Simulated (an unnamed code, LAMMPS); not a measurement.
**Amorphous SnO2 (72 atoms): cost and accuracy of settings**

Aim: see how far forces, energy, pressure and gap of amorphous SnO2 (72 atoms) move when the settings change, and what each change costs. A setting counts as converged where the r.m.s. difference of forces stays under 1 % of the r.m.s. force.

Calculated with the unnamed code; Kohn-Sham DFT, PBE, PAW (set soft_2), plane waves.

## 1. The starting structure

The cell holds 72 atoms: 24 Sn and 48 O. Cell: a = 9.851 Å, b = 9.851 Å, c = 9.851 Å, α = 90.0°, β = 90.0°, γ = 90.0°. 72 atoms (24 Sn, 48 O) placed at random at 6.03 g/cm³, melted at 5000 K for 10 ps at fixed volume with the Morse and Coulomb pair potential with partial charges (Pedone, Malavasi, Menziani, Cormack and Segre, J. Phys. Chem. B 110, 11780 (2006)). Quenched from 5000 K to 300 K at 50 K/ps and fixed volume, held 10 ps at zero pressure, then minimised at fixed cell.

Limits known from the start: The quench rate of 50 K/ps is many orders above laboratory rates, so the cell is likely richer in defects and strain than a real sample. The network of bonds at the start is that of the classical potential that made the cell, and needn't be the one that DFT or experiment would give. The Brillouin zone is sampled at Γ only, in a cell whose shortest periodic width is 10 Å.

## 2. How the cell was made

A classical potential makes the cell.

This step: classical MD, Morse and Coulomb pair potential with partial charges (Pedone, Malavasi, Menziani, Cormack and Segre, J. Phys. Chem. B 110, 11780 (2006)) (LAMMPS 22 Jul 2025 - Update 4).

File in.lmp:

```
# melt-quench of Sn24O48
units metal
atom_style charge
boundary p p p
region box block 0 9.9879 0 9.9879 0 9.9879
create_box 2 box
mass 1 118.7100   # Sn
mass 2 15.9990   # O
create_atoms 1 random 24 55172 NULL overlap 1.5 maxtry 2000
create_atoms 2 random 48 55179 NULL overlap 1.5 maxtry 2000
pair_style hybrid/overlay pedone 5.5 coul/long 8.0
pair_coeff * * coul/long
pair_coeff 1 2 pedone 0.079400 2.156770 2.633076 3   # Sn-O
pair_coeff 2 2 pedone 0.042395 1.379316 3.618701 22   # O-O
set type 1 charge 2.4
set type 2 charge -1.2
kspace_style pppm 1.0e-4
neigh_modify delay 0 every 1 check yes
thermo_style custom step time temp pe press density
thermo_modify norm yes
timestep 0.002
thermo 100
min_style cg
minimize 1e-4 1e-4 200 2000
reset_timestep 0
velocity all create 5000 55173 mom yes dist gaussian
fix lim all nve/limit 0.05
fix lan all langevin 5000 5000 0.2 55174 zero yes
thermo 500
run 1000 post no
unfix lim
unfix lan
thermo 833
fix md all nvt temp 5000 5000 0.2
run 5000 post no
unfix md
thermo 4700
fix md all nvt temp 5000 300 0.2
run 47000 post no
unfix md
thermo 1666
fix md all npt temp 300 300 0.2 iso 0 0 2
run 5000 post no
unfix md
thermo 100
min_style cg
minimize 0 1e-3 2000 20000
write_dump all custom glass.dump id type xs ys zs modify sort id
```

Command:

```
$ lmp -in in.lmp -log none -nocite
```

Numbers of over 12 decimals in the logs are rounded to 6 here.

The log of the run:

```text
LAMMPS (22 Jul 2025 - Update 4)
Created orthogonal box = (0 0 0) to (9.9879 9.9879 9.9879)
Created 24 atoms
Created 48 atoms
PPPM initialization ...
  G vector (1/distance) = 0.3903436
  grid = 12 12 12
  estimated relative force accuracy = 4.5037397e-05
   Step          Time           Temp          PotEng         Press         Density
         0   0              0             -4.3905471      961045.78      6.0280112
        66   0.132          0             -14.828126      36528.145      6.0280112
66 steps with 72 atoms
Minimization stats:
  Stopping criterion = energy tolerance
  Energy initial, next-to-last, final =
     -4.39054705203413   -14.826917607904  -14.8281263970833
  Force two-norm initial, final = 265.95196 1.9094766
  Iterations, force evaluations = 66 86
   Step          Time           Temp          PotEng         Press         Density
         0   0              5000          -14.828126      85719.584      6.0280112
[... 11 lines left out ...]
[... 1 line left out ...]
5000 steps with 72 atoms
   Step          Time           Temp          PotEng         Press         Density
[... 12 lines left out ...]
47000 steps with 72 atoms
   Step          Time           Temp          PotEng         Press         Density
[... 3 lines left out ...]
     56644   113.288        313.17087     -14.902378     -9219.2349      6.1961316
     58000   116            256.44811     -14.907162      14428.613      6.283054
5000 steps with 72 atoms
   Step          Time           Temp          PotEng         Press         Density
     58000   116            256.44811     -14.907161      14429.463      6.283054
     58013   116.026        256.44811     -14.942571      7205.0801      6.283054
13 steps with 72 atoms
Minimization stats:
  Stopping criterion = linesearch alpha is zero
  Energy initial, next-to-last, final =
     -14.9071614900304  -14.9425707765681  -14.9425707765681
  Force two-norm initial, final = 9.8782358 0.45513719
  Iterations, force evaluations = 13 63
```

## 3. Plane-wave single point

The first run fixes the reference, at a cutoff of 420 eV.

File input.yaml:

```yaml
crystal:
  lattice:
    - [9.85089, 0.0, 0.0]
    - [0.0, 9.85089, 0.0]
    - [0.0, 0.0, 9.85089]
  atoms:
    - { symbol: Sn, position: [0.73091, 0.67318, 0.33118] }
    - { symbol: Sn, position: [0.04728, 0.22312, 0.43013] }
    - { symbol: Sn, position: [0.50768, 0.18186, 0.09938] }
    - { symbol: Sn, position: [0.77408, 0.46414, 0.57574] }
    - { symbol: Sn, position: [0.22104, 0.70104, 0.38794] }
    - { symbol: Sn, position: [0.49284, 0.71835, 0.59705] }
    - { symbol: Sn, position: [0.98468, 0.20446, 0.94124] }
    - { symbol: Sn, position: [0.20755, 0.46836, 0.74904] }
    - { symbol: Sn, position: [0.20905, 0.03665, 0.17425] }
    - { symbol: Sn, position: [0.57968, 0.99695, 0.47804] }
    - { symbol: Sn, position: [0.83051, 0.02655, 0.23922] }
    - { symbol: Sn, position: [0.98276, 0.7261, 0.11957] }
    - { symbol: Sn, position: [0.83476, 0.53879, 0.93722] }
    - { symbol: Sn, position: [0.99484, 0.69061, 0.64048] }
    - { symbol: Sn, position: [0.25344, 0.80454, 0.89346] }
    - { symbol: Sn, position: [0.36661, 0.2952, 0.43695] }
    - { symbol: Sn, position: [0.49691, 0.858, 0.12977] }
    - { symbol: Sn, position: [0.20196, 0.98672, 0.60043] }
    - { symbol: Sn, position: [0.46435, 0.54394, 0.05616] }
    - { symbol: Sn, position: [0.12007, 0.4241, 0.18047] }
    - { symbol: Sn, position: [0.79192, 0.92496, 0.87018] }
    - { symbol: Sn, position: [0.81306, 0.1384, 0.62617] }
    - { symbol: Sn, position: [0.52721, 0.3858, 0.77459] }
    - { symbol: Sn, position: [0.75446, 0.37078, 0.20368] }
    - { symbol: O, position: [0.87584, 0.54061, 0.741] }
    - { symbol: O, position: [0.5752, 0.96493, 0.2752] }
    - { symbol: O, position: [0.38038, 0.01324, 0.06401] }
    - { symbol: O, position: [0.36483, 0.37272, 0.63556] }
    - { symbol: O, position: [0.63784, 0.92114, 0.99748] }
    - { symbol: O, position: [0.36336, 0.19015, 0.2465] }
    - { symbol: O, position: [0.85472, 0.74294, 0.96438] }
    - { symbol: O, position: [0.70464, 0.17578, 0.17859] }
    - { symbol: O, position: [0.36515, 0.47575, 0.8786] }
    - { symbol: O, position: [0.89231, 0.83802, 0.71994] }
    - { symbol: O, position: [0.63076, 0.52425, 0.92389] }
    - { symbol: O, position: [0.40129, 0.91646, 0.54838] }
    - { symbol: O, position: [0.5291, 0.19048, 0.47398] }
    - { symbol: O, position: [0.09082, 0.32192, 0.81471] }
    - { symbol: O, position: [0.84589, 0.34418, 0.00032] }
    - { symbol: O, position: [0.85094, 0.82484, 0.24765] }
    - { symbol: O, position: [0.55637, 0.38317, 0.14608] }
    - { symbol: O, position: [0.66536, 0.99849, 0.66928] }
    - { symbol: O, position: [0.39174, 0.74498, 0.7579] }
    - { symbol: O, position: [0.04261, 0.06377, 0.29354] }
    - { symbol: O, position: [0.12684, 0.8542, 0.05537] }
    - { symbol: O, position: [0.86313, 0.63478, 0.48987] }
    - { symbol: O, position: [0.38438, 0.62937, 0.45817] }
    - { symbol: O, position: [0.51372, 0.23988, 0.9112] }
    - { symbol: O, position: [0.12961, 0.81066, 0.53074] }
    - { symbol: O, position: [0.23806, 0.14941, 0.49508] }
    - { symbol: O, position: [0.13209, 0.22104, 0.08149] }
    - { symbol: O, position: [0.69316, 0.30786, 0.68501] }
    - { symbol: O, position: [0.90781, 0.03348, 0.05068] }
    - { symbol: O, position: [0.13311, 0.66801, 0.80334] }
    - { symbol: O, position: [0.28142, 0.86702, 0.28121] }
    - { symbol: O, position: [0.78061, 0.0677, 0.43208] }
    - { symbol: O, position: [0.86533, 0.11052, 0.81467] }
    - { symbol: O, position: [0.2037, 0.96795, 0.79432] }
    - { symbol: O, position: [0.94553, 0.32596, 0.26239] }
    - { symbol: O, position: [0.12861, 0.54492, 0.58] }
    - { symbol: O, position: [0.30117, 0.4985, 0.15913] }
    - { symbol: O, position: [0.0329, 0.53684, 0.02967] }
    - { symbol: O, position: [0.69959, 0.46361, 0.38227] }
    - { symbol: O, position: [0.59697, 0.55147, 0.64549] }
    - { symbol: O, position: [0.08348, 0.63418, 0.26779] }
    - { symbol: O, position: [0.57158, 0.68221, 0.19796] }
    - { symbol: O, position: [0.01346, 0.08116, 0.58109] }
    - { symbol: O, position: [0.81347, 0.56586, 0.16417] }
    - { symbol: O, position: [0.63141, 0.78678, 0.47039] }
    - { symbol: O, position: [0.90185, 0.31165, 0.53445] }
    - { symbol: O, position: [0.38479, 0.7319, 0.02549] }
    - { symbol: O, position: [0.18415, 0.3613, 0.36507] }
kpoints:
  mp_grid: { grid: [1, 1, 1] }
hamiltonian:
  xc: pbe
scf:
  occupations: { method: fermi_dirac, width: 0.025 }
output:
  forces: true
  stress: true
  populations: true
  dos:
    method: { smearing: { sigma: 0.08 } }
    de: 0.1
    projected: { site_lists: { O: [O], Sn: [Sn] } }
  eigenvalues: true
  write_density: true
  write_potential: true
  volumetric_format: npy
```

Command:

```
$ dft run input.yaml --threads 4 --pin off --max-ram 8192MiB --backend cpu --events-out ev --progress --plain --runs-dir out
```

The log of the run:

```text
Engine: dft, aarch64-unknown-linux-gnu
Pseudopotentials: kind: paw
Pseudopotential: Sn, paw, valence charge 14, recommended cutoff 420 eV (normal), Sn.paw
Pseudopotential: O, paw, valence charge 6, recommended cutoff 420 eV (normal), O.paw
[... 5 lines on functional and potentials left out ...]
Crystal: 72 atoms, lattice volume = 955.931 Å³
Basis set: ecut = 420 eV, 18805 PW (Γ), exchange–correlation on 144×144×144 points (8 copies of the dense FFT grid, shifted against one another)
Bands: 384, of which v1, the nominal top of the filled ones, is band 312 counted from 1 (311 counted from 0)
Symmetry: 1 space group operations
Space group: P1 (ITA 1), of the structure as read, at distance tolerance 9.9e-5 Å
k-points: 1
[... 5 lines on functional and potentials left out ...]
Initial density: superposition of atomic densities (neutral atoms: chi_scale 0, normalization atom), corrected by the library's trained network
Initial wavefunctions: pseudopotential atomic-orbital guess
Functional: x = pbe(κ = 0.804, μ = 0.219515), c = pbe(β = 0.066725)
SCF iter   1: F=—  HF=-171794.948491 eV  |F-HF|=—  |Δ(HF+E_count)|=         —  Δρ=3.86e-3  dr2=1.19e-1  ethr=1.77e-3  ⟨swp⟩=5.0  Hψ=1411  notcnv=0  defer=50
preconditioner: auto → Resta (q_TF=auto, 2.541 Å⁻¹)  ε∞=3.5  [insulator: Δε(μ)=0.309 eV  Ē_g=18.881 eV  σ=0.025 eV  W_gap=1.00  n_scr=250 (ndim 8)  ℏωp=30.0 eV  f_vac=0.092  D(μ)=0.33/eV (n_scr^D=0)  ε∞_Penn≈3.5]
SCF iter   2: F=—  HF=-171794.936357 eV  |F-HF|=—  |Δ(HF+E_count)|=   1.21e-2  Δρ=1.97e-3  dr2=2.22e-2  ethr=1.91e-5  ⟨swp⟩=3.0  Hψ=643  notcnv=0  defer=64
SCF iter   3: F=—  HF=-171794.936712 eV  |F-HF|=—  |Δ(HF+E_count)|=   3.55e-4  Δρ=8.97e-4  dr2=7.27e-3  ethr=3.55e-6  ⟨swp⟩=2.0  Hψ=500  notcnv=0  defer=64
SCF iter   4: F=—  HF=-171794.937224 eV  |F-HF|=—  |Δ(HF+E_count)|=   5.12e-4  Δρ=3.19e-4  dr2=1.01e-3  ethr=1.17e-6  ⟨swp⟩=2.0  Hψ=477  notcnv=0  defer=64
SCF iter   5: F=—  HF=-171794.937266 eV  |F-HF|=—  |Δ(HF+E_count)|=   4.21e-5  Δρ=1.52e-4  dr2=2.20e-4  ethr=1.61e-7  ⟨swp⟩=2.0  Hψ=493  notcnv=0  defer=64
SCF iter   6: F=—  HF=-171794.937320 eV  |F-HF|=—  |Δ(HF+E_count)|=   5.39e-5  Δρ=7.38e-5  dr2=5.44e-5  ethr=3.53e-8  ⟨swp⟩=2.0  Hψ=481  notcnv=0  defer=64
SCF iter   7: F=—  HF=-171794.938342 eV  |F-HF|=—  |Δ(HF+E_count)|=   1.02e-3  Δρ=2.95e-5  dr2=8.90e-6  ethr=8.72e-9  ⟨swp⟩=2.0  Hψ=614  notcnv=0  defer=64
SCF iter   8: F=—  HF=-171794.938347 eV  |F-HF|=—  |Δ(HF+E_count)|=   4.93e-6  Δρ=1.55e-5  dr2=2.60e-6  ethr=1.43e-9  ⟨swp⟩=2.0  Hψ=473  notcnv=0  defer=64
SCF iter   9: F=—  HF=-171794.938348 eV  |F-HF|=—  |Δ(HF+E_count)|=   1.32e-6  Δρ=7.52e-6  dr2=6.05e-7  ethr=4.17e-10  ⟨swp⟩=2.0  Hψ=490  notcnv=0  defer=64
SCF iter  10: F=—  HF=-171794.938349 eV  |F-HF|=—  |Δ(HF+E_count)|=   2.46e-7  Δρ=3.58e-6  dr2=1.27e-7  ethr=9.69e-11  ⟨swp⟩=2.0  Hψ=490  notcnv=0  defer=64
SCF iter  11: F=-171794.938349 eV  HF=-171794.938349 eV  |F-HF|=1.84e-8  |Δ(HF+E_count)|=   6.39e-8  Δρ=1.50e-6  dr2=2.27e-8  ethr=1.60e-11  ⟨swp⟩=18.0  Hψ=3038  notcnv=0
SCF 1 converged in 11 iterations: F = -171794.938349 eV  dr2 = 2.27e-8
  greatest PAW one-centre occupation: 0.997 electrons in one spin orbital (limit 2), on the Sn atom at site 16 (counted from 0), in its partial waves of l = 2
SCF converged after 11 iterations
Free energy (F): -171794.938349 eV
Harris-Foulkes:  -171794.938349 eV  (|F-HF|=1.84e-8)
Internal energy: -171794.935845 eV  (E = F + TS)
E sigma→0 (E₀):  -171794.937097 eV
Entropy (-TS):   -0.002504 eV (-0.035 meV/atom)
Fermi energy:    8.423381 eV
--- Per-component energies (eV) ---
  E_band       = -2375.131583
  E_kinetic    = 12977.959452
  E_local      = -42289.523243  (includes V_loc(G=0)·N_el)
  E_nonlocal   = 1615.071468
  E_hartree    = 21370.661199
  E_xc         = -12649.141854
  E_vxc        = -6752.080323  (∫ρ·V_xc dr)
  E_paw        = -107139.756167  (= ΣΔE_a)
  E_vpaw       = -10667.987838  (= ΣTr[D̂ρ^β])
  E_aug_tail   = 0.117637  (compensation charges beyond the density's cutoff)
  E_ewald      = -45680.324337
  E_smearing   = -0.002504  (= −TS)
  E_closure    = 0.000000  (closes the sum)
  Σ components = -171794.938349   (vs F -171794.938349, Δ=0.00e0)
--- Forces (eV/Å), atoms counted from 1 ---
  atom   1  Sn    -0.34398020    -0.59119897    -0.24311852
  atom   2  Sn    -0.15177859    -0.62704220    -0.33209639
  atom   3  Sn     0.09368839     0.38976988     0.08248203
  atom   4  Sn    -0.31106301     0.62215610    -0.09427003
  atom   5  Sn     0.83102524     0.95638976    -0.10994957
  atom   6  Sn    -0.91202199     0.53638159     0.56718275
  atom   7  Sn     0.58147075     0.87481475     1.03875451
  atom   8  Sn    -0.25186913     0.59181714     0.19471274
  atom   9  Sn    -0.20319428    -0.29629625     0.79285721
  atom  10  Sn    -0.93519157    -0.16420925    -0.32641804
  atom  11  Sn     0.10610752     0.15186528    -0.32270535
  atom  12  Sn     0.53119834     0.02842740    -0.36476069
  atom  13  Sn    -0.26795712    -0.33480512     0.08251898
  atom  14  Sn     0.22905649    -0.13665594     0.98338603
[...]
atom  71  O     -0.24086148    -0.45090693    -0.12848548
  atom  72  O      0.22698532     0.72454463     0.67060888
  max |Σ_I F_I| component: 3.79e-5 eV/Å
--- Stress (GPa, compression-positive) ---
        6.444366       0.393610       1.101780
        0.393610       7.405745      -0.655125
        1.101780      -0.655125       8.960918
  P = ⅓ Tr σ = 7.6037 GPa (76.037 kbar)
--- Band table (eV) ---
  k-point 0: bands = ["-13.5169", "-13.4704", "-13.4054", "-13.3847", [... 368 levels ...], "17.3881", "17.5885", "17.6110", "17.6302", "17.7099", "17.7320", "17.8242", "17.8886", "17.8924", "18.0414", "18.1447", "18.1924"]
--- Löwdin populations: 72 sites ---
  site symbol       q [e]
     0     Sn     12.2557
     1     Sn     12.2658
     2     Sn     12.2638
[...]
71      O      6.7623
  spilling = 0.005275 (of n_electrons = 624.000000)
```

The job ended after 17 s (4 threads of Arm Neoverse V2, shared host; peak memory 1.3 GiB).

Read from the output:

```yaml
free_energy: -171794.9383 eV
free_energy_per_atom: -2386.0408 eV/atom
scf_cycles: 11
pressure: 7.604 GPa
r_m_s_force_component: 0.5264 eV/Å
longest_force: 1.804 eV/Å
fermi_energy: 8.423 eV
spacing_of_highest_filled_and_lowest_empty_level: 0.2783 eV
spilling_of_the_projection: 0.005275
```

The r.m.s. force component of 0.53 eV/Å and the pressure of 7.6 GPa set the scale for the differences below.

(Part 1 of 3 ends here.)

[Logs are printed without paths, hosts, clocks, repeated set-up lines and the standing remarks that a program may print on its own settings, such as how far it seeks lower states.]

[Hosts, paths, dates, database ids (printed as entryN), source tags and the programs' standing remarks are cut or masked in the printed files.]
